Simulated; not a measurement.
# Li on the K site in KF: levels by LDA and G0W0, part 2 of 2

Aim: see whether Li on the K site in KF puts levels into the gap, and how many-body corrections move them.

LDA, HSE06 and G0W0 in a supercell, plane waves, PAW. Known limits of the many-body steps: not at the basis limit.

So far. Step 3 (The perfect supercell: G0W0): The gap on the mesh goes from 5.81 eV to 9.51 eV, a correction of +3.71 eV. Between the two edge states, bare exchange in place of the xc potential would open the gap by 12.33 eV, and correlation takes back 8.62 eV. Step 4 (The perfect supercell: HSE06): The gap stands +2.38 eV against LDA.

## 7. The defect cell: G0W0, 2×2×2 mesh, 726 empty bands, screening to 90 eV, PAW set soft_1 files

This step: G0W0 on LDA, plane waves, PAW; PAW set soft_1.

input.yaml reads:

```yaml
crystal:
  lattice:
    - [-5.3437, 5.3437, 5.3437]
    - [5.3437, -5.3437, 5.3437]
    - [5.3437, 5.3437, -5.3437]
  atoms:
    - { symbol: Li, position: [0.0, 0.0, 0.0] }
    - { symbol: K, position: [0.2458034982, 0.2458034982, 0.4916069965] }
    - { symbol: K, position: [0.5, 0.5, 0.0] }
    - { symbol: K, position: [0.7541965018, 0.7541965018, 0.5083930035] }
    - { symbol: K, position: [0.2458034982, 0.4916069965, 0.2458034982] }
    - { symbol: K, position: [0.5083930035, 0.7541965018, 0.7541965018] }
    - { symbol: K, position: [0.7541965018, 0.0, 0.2458034982] }
    - { symbol: K, position: [0.0, 0.2458034982, 0.7541965018] }
    - { symbol: K, position: [0.5, 0.0, 0.5] }
    - { symbol: K, position: [0.7541965018, 0.2458034982, 0.0] }
    - { symbol: K, position: [0.0, 0.5, 0.5] }
    - { symbol: K, position: [0.2458034982, 0.7541965018, 0.0] }
    - { symbol: K, position: [0.7541965018, 0.5083930035, 0.7541965018] }
    - { symbol: K, position: [0.0, 0.7541965018, 0.2458034982] }
    - { symbol: K, position: [0.2458034982, 0.0, 0.7541965018] }
    - { symbol: K, position: [0.4916069965, 0.2458034982, 0.2458034982] }
    - { symbol: F, position: [0.5, 0.5, 0.5] }
    - { symbol: F, position: [0.7708678744, 0.7708678744, 0.0] }
    - { symbol: F, position: [0.0, 0.0, 0.5] }
    - { symbol: F, position: [0.2291321256, 0.2291321256, 0.0] }
    - { symbol: F, position: [0.7708678744, 0.0, 0.7708678744] }
    - { symbol: F, position: [0.0, 0.2291321256, 0.2291321256] }
    - { symbol: F, position: [0.25, 0.5, 0.75] }
    - { symbol: F, position: [0.5, 0.75, 0.25] }
    - { symbol: F, position: [0.0, 0.5, 0.0] }
    - { symbol: F, position: [0.25, 0.75, 0.5] }
    - { symbol: F, position: [0.5, 0.0, 0.0] }
    - { symbol: F, position: [0.75, 0.25, 0.5] }
    - { symbol: F, position: [0.2291321256, 0.0, 0.2291321256] }
    - { symbol: F, position: [0.5, 0.25, 0.75] }
    - { symbol: F, position: [0.75, 0.5, 0.25] }
    - { symbol: F, position: [0.0, 0.7708678744, 0.7708678744] }
kpoints:
  mp_grid: { grid: [2, 2, 2] }
hamiltonian:
  xc: lda
  pseudopotentials: { kind: paw, paw: { folder: soft_1 }, xc_functional: pbe }
scf:
  occupations: { method: fixed }
gw:
  n_empty_bands: 726
  ecut_chi: 90.0
  qp_bands: [v5, c5]
  screening: { model: contour_deformation }
```

Run with:

```
dft run input.yaml --threads 4 --pin off --max-ram 17510MiB --backend cpu --events-out ev --progress --plain --runs-dir out
```

Numbers of over 12 decimals in the logs are rounded to 6 here.

Output:

```text
[...]
Crystal: 32 atoms, lattice volume = 610.360 Å³
Basis set: ecut = 420 eV, 11993 PW (Γ)
Bands: 157, of which v1, the nominal top of the filled ones, is band 125 counted from 1 (124 counted from 0)
Symmetry: 48 space group operations
[...]
k-points: 3 of 8
[...]
SCF iter   1: F=—  HF=-35445.446662 eV  |F-HF|=—  |Δ(HF+E_count)|=         —  Δρ=2.17e-1  dr2=2.56e2  ethr=3.10e-3  ⟨swp⟩=4.3  Hψ=1504  notcnv=0  defer=86
[...]
SCF iter  11: F=-35388.153342 eV  HF=-35388.153342 eV  |F-HF|=3.38e-9  |Δ(HF+E_count)|=   1.48e-7  Δρ=3.02e-6  dr2=8.36e-8  ethr=4.00e-11  ⟨swp⟩=13.7  Hψ=2953  notcnv=0
SCF 1 converged in 11 iterations: F = -35388.153342 eV  dr2 = 8.36e-8
[...]
G₀W₀ screening: q 1/3
[... further progress lines ...]
[...]
SCF converged after 11 iterations
Free energy (F): -35388.153342 eV
[...]
Internal energy: -35388.153342 eV  (E = F + TS)
E sigma→0 (E₀):  -35388.153342 eV
Fermi energy:    0.754177 eV
[...]
--- Band table (eV) ---
  k-point 0: bands = [... 121 lower, 0.7057, 0.7542, 0.7542, 0.7542, 6.3958, 8.6587, 8.6587, 8.6587, ... 28 higher]
  k-point 1: bands = [... 121 lower, 0.6703, 0.6771, 0.7029, 0.7216, 7.3999, 7.4837, 8.6789, 8.9031, ... 28 higher]
  k-point 2: bands = [... 121 lower, 0.7056, 0.7217, 0.7217, 0.7217, 8.1254, 8.1254, 8.1399, 8.2683, ... 28 higher]
[...]
0   121      0.7057   -30.5936     5.5927   -23.0027  0.7815    -1.3485    -1.2925  root
     0   122      0.7057   -30.5936     5.5927   -23.0027  0.7815    -1.3485    -1.2925  root
     0   123      0.7542   -30.6852     5.6218   -23.0852  0.7812    -1.2784    -1.2241  root
     0   124      0.7542   -30.6852     5.6218   -23.0852  0.7812    -1.2784    -1.2241  root
     0   125      0.7542   -30.6852     5.6218   -23.0852  0.7812    -1.2784    -1.2241  root
     0   126      6.3958    -4.8851    -2.9543    -9.5562  0.8889     8.1299     8.1126  root
     0   127      8.6587    -3.9014    -3.0640    -9.2509  0.8862    10.9809    10.9443  root
     0   128      8.6587    -3.9014    -3.0640    -9.2509  0.8862    10.9809    10.9443  root
     0   129      8.6587    -3.9014    -3.0640    -9.2509  0.8862    10.9809    10.9443  root
     0   130      9.1552    -6.3965    -2.9511   -11.4321  0.8724    11.2736    11.2398  root
     1   121      0.6372   -30.1619     5.4913   -22.6791  0.7812    -1.4099    -1.3543  root
     1   122      0.6703   -30.4155     5.5708   -22.8449  0.7817    -1.3858    -1.3295  root
     1   123      0.6771   -30.4548     5.5691   -22.8851  0.7819    -1.3798    -1.3236  root
     1   124      0.7029   -30.5345     5.5995   -22.9452  0.7817    -1.3421    -1.2869  root
[...]
2   126      8.1254    -5.9337    -2.9566   -10.7997  0.8793    10.0597    10.0348  root
     2   127      8.1254    -5.9337    -2.9566   -10.7997  0.8793    10.0597    10.0348  root
     2   128      8.1399    -5.6544    -2.9415   -10.5267  0.8798    10.0964    10.0706  root
     2   129      8.2683    -5.8845    -2.9825   -10.7927  0.8797    10.2192    10.1940  root
     2   130      8.2683    -5.8845    -2.9825   -10.7927  0.8797    10.2192    10.1940  root
```

Elapsed: 5.6 min, on 4 threads of Arm Neoverse V2, shared host; peak memory 6 GiB.

This step gave:

- bands summed: 851
- RPA ε∞ on this mesh (eigenvalues): 1.946, 1.946, 1.946
- plane waves in the screening matrix: 1205
- q-points in the mesh: 8
- G0W0, highest filled to lowest empty level: 9.337 eV
- k of the highest filled level: 0, 0, 0
- k of the lowest empty level: 0, 0, 0
- the same at the start: 5.642 eV
- Z of the highest filled level: 0.7812
- Z of the lowest empty level: 0.8889
- least direct G0W0 gap on the computed points: 9.337 eV

The gap on the mesh goes from 5.64 eV to 9.34 eV, a correction of +3.70 eV. Between the two edge states, bare exchange in place of the xc potential would open the gap by 12.27 eV, and correlation takes back 8.58 eV.

## 8. The defect cell: HSE06

This step: DFT, HSE06, plane waves, PAW; PAW set soft_1.

Edit input.yaml of step 7 so:

```diff
@@ -41,10 +41,8 @@
 hamiltonian:
-  xc: lda
-  pseudopotentials: { kind: paw, paw: { folder: soft_1 }, xc_functional: pbe }
+  xc: hse06
+  pseudopotentials: { kind: paw, paw: { folder: soft_1 } }
 scf:
   occupations: { method: fixed }
-gw:
-  n_empty_bands: 726
-  ecut_chi: 90.0
-  qp_bands: [v5, c5]
-  screening: { model: contour_deformation }
+  n_extra_bands: 7
+output:
+  eigenvalues: true
```

Output:

```text
[...]
Crystal: 32 atoms, lattice volume = 610.360 Å³
Basis set: ecut = 420 eV, 11993 PW (Γ)
Bands: 132, of which v1, the nominal top of the filled ones, is band 125 counted from 1 (124 counted from 0)
Symmetry: 48 space group operations
[...]
k-points: 3 of 8
[...]
SCF iter   1: F=—  HF=-36294.854358 eV  |F-HF|=—  |Δ(HF+E_count)|=         —  Δρ=1.92e-1  dr2=2.00e2  ethr=1.00e-1  ⟨swp⟩=7.0  Hψ=1300  notcnv=0
[...]
SCF iter   7: F=-36247.223334 eV  HF=-36247.223659 eV  |F-HF|=3.25e-4  |Δ(HF+E_count)|=   2.53e-3  Δρ=4.45e-4  dr2=7.18e-4  ethr=1.89e-6  ⟨swp⟩=5.7  Hψ=1120  notcnv=0  defer=8
SCF 1 stopped early in 7 iterations: F = -36247.223334 eV  dr2 = 7.18e-4
[...]
Frozen-core exchange: fock
SCF iter   1: F=—  HF=-36257.458565 eV  |F-HF|=—  |Δ(HF+E_count)|=         —  Δρ=7.56e-3  dr2=4.46e-1  ethr=2.87e-6  ⟨swp⟩=8.3  Hψ=2054  notcnv=0
[...]
SCF iter   6: F=-36257.375786 eV  HF=-36257.375797 eV  |F-HF|=1.13e-5  |Δ(HF+E_count)|=   2.03e-4  Δρ=5.68e-5  dr2=1.52e-5  ethr=9.16e-8  ⟨swp⟩=4.0  Hψ=1151  notcnv=0
SCF 2 stopped early in 6 iterations: F = -36257.375786 eV  dr2 = 1.52e-5
[...]
hybrid outer 1: dexx = +6.700e-2 eV, tail = 1.34e-4 eV
[...]
Frozen-core exchange: fock
SCF iter   1: F=—  HF=-36257.377480 eV  |F-HF|=—  |Δ(HF+E_count)|=         —  Δρ=1.00e-4  dr2=2.16e-5  ethr=2.68e-7  ⟨swp⟩=3.3  Hψ=937  notcnv=0
[...]
SCF iter   4: F=-36257.377480 eV  HF=-36257.377480 eV  |F-HF|=3.85e-8  |Δ(HF+E_count)|=   9.81e-7  Δρ=3.15e-6  dr2=4.89e-8  ethr=6.80e-11  ⟨swp⟩=6.7  Hψ=1250  notcnv=0  defer=3
SCF 3 converged in 4 iterations: F = -36257.377480 eV  dr2 = 4.89e-8
[...]
Free energy (F): -36257.377481 eV
Frozen-core exchange: fock
[...]
Internal energy: -36257.377481 eV  (E = F + TS)
E sigma→0 (E₀):  -36257.377481 eV
Fermi energy:    -0.384332 eV
[...]
--- Band table (eV) ---
  k-point 0: bands = [... 121 lower, -0.4375, -0.3843, -0.3843, -0.3843, 7.6080, 9.9078, 9.9078, 9.9078, ... 3 higher]
  k-point 1: bands = [... 121 lower, -0.4672, -0.4617, -0.4351, -0.4120, 8.6140, 8.6943, 9.9196, 10.1569, ... 3 higher]
  k-point 2: bands = [... 121 lower, -0.4258, -0.4180, -0.4180, -0.4180, 9.3551, 9.3637, 9.3637, 9.5225, ... 3 higher]
```

Run time: 72 s. Hardware: 4 threads; peak memory 5.3 GiB; 4.5 min of CPU time.

Numbers from this step:

| Quantity | Value |
| --- | --- |
| highest filled to lowest empty level | 7.992 eV |
| highest filled level at | k = Γ |
| lowest empty level at | k = Γ |
| least direct gap | 7.992 eV |
| exact-exchange fraction | 0.25 |

The gap stands +2.35 eV against LDA.

## 9. Levels and corrections

Bands near the gap of the defect cell: share of density within 3 Å of the centre, width over the mesh, and mean G0W0 correction less that of v1. Within a degenerate set only the sum of the shares has meaning.

```csv
band,share near centre,LDA width (eV),mean correction (eV),Z
v5,0.74,0.07,−0.01,0.78
v4,0.63,0.04,−0.01,0.78
v3,0.54,0.08,−0.01,0.78
v2,0.37,0.05,−0.002,0.78
v1,0.48,0.03,+0.00,0.78
c1,0.11,1.73,+3.80,0.88
c2,0.18,1.17,+3.99,0.88
c3,0.14,0.54,+4.07,0.88
c4,0.06,0.63,+4.08,0.88
c5,0.15,0.89,+4.01,0.88
```

```csv
level,"gap, perfect (eV)","highest filled to lowest empty, defect cell (eV)"
LDA,5.81,5.64
HSE06,8.18,7.99
G0W0,9.51,9.34
```

## 10. Results

| Property | Result |
| --- | --- |
| LDA, defect cell | 5.64 eV |
| HSE06, defect cell | 7.99 eV |
| G0W0, defect cell | 9.34 eV |
| G0W0, perfect cell | 9.51 eV |
| supercell | 32 atoms, 2×2×2 mesh |
| known limits | not at the basis limit |

Bands v5 and v4 gather near the defect (share of density 0.74 and 0.63, against 0.18 of the volume). G0W0 opens the host gap by +3.71 eV and the separation of highest filled and lowest empty level in the defect cell by +3.70 eV. Levels are vertical, at one geometry; charge transition levels would need relaxation in each state.

[Paths, hosts, dates, memory and timing lines, banners, echoed tables and standing remarks are left out of the program output.]

[Logs are printed without paths, hosts, clocks, repeated set-up lines and the standing remarks that a program may print on its own settings, such as how far it seeks lower states.]

[Runs of the session that timed out or met a known fault of the program may be left out.]

[Cells called generated may have been cut or substituted from an entry of the Crystallography Open Database or the Materials Project.]

[Hosts, paths, dates, database ids (printed as entryN), source tags and the programs' standing remarks are cut or masked in the printed files.]
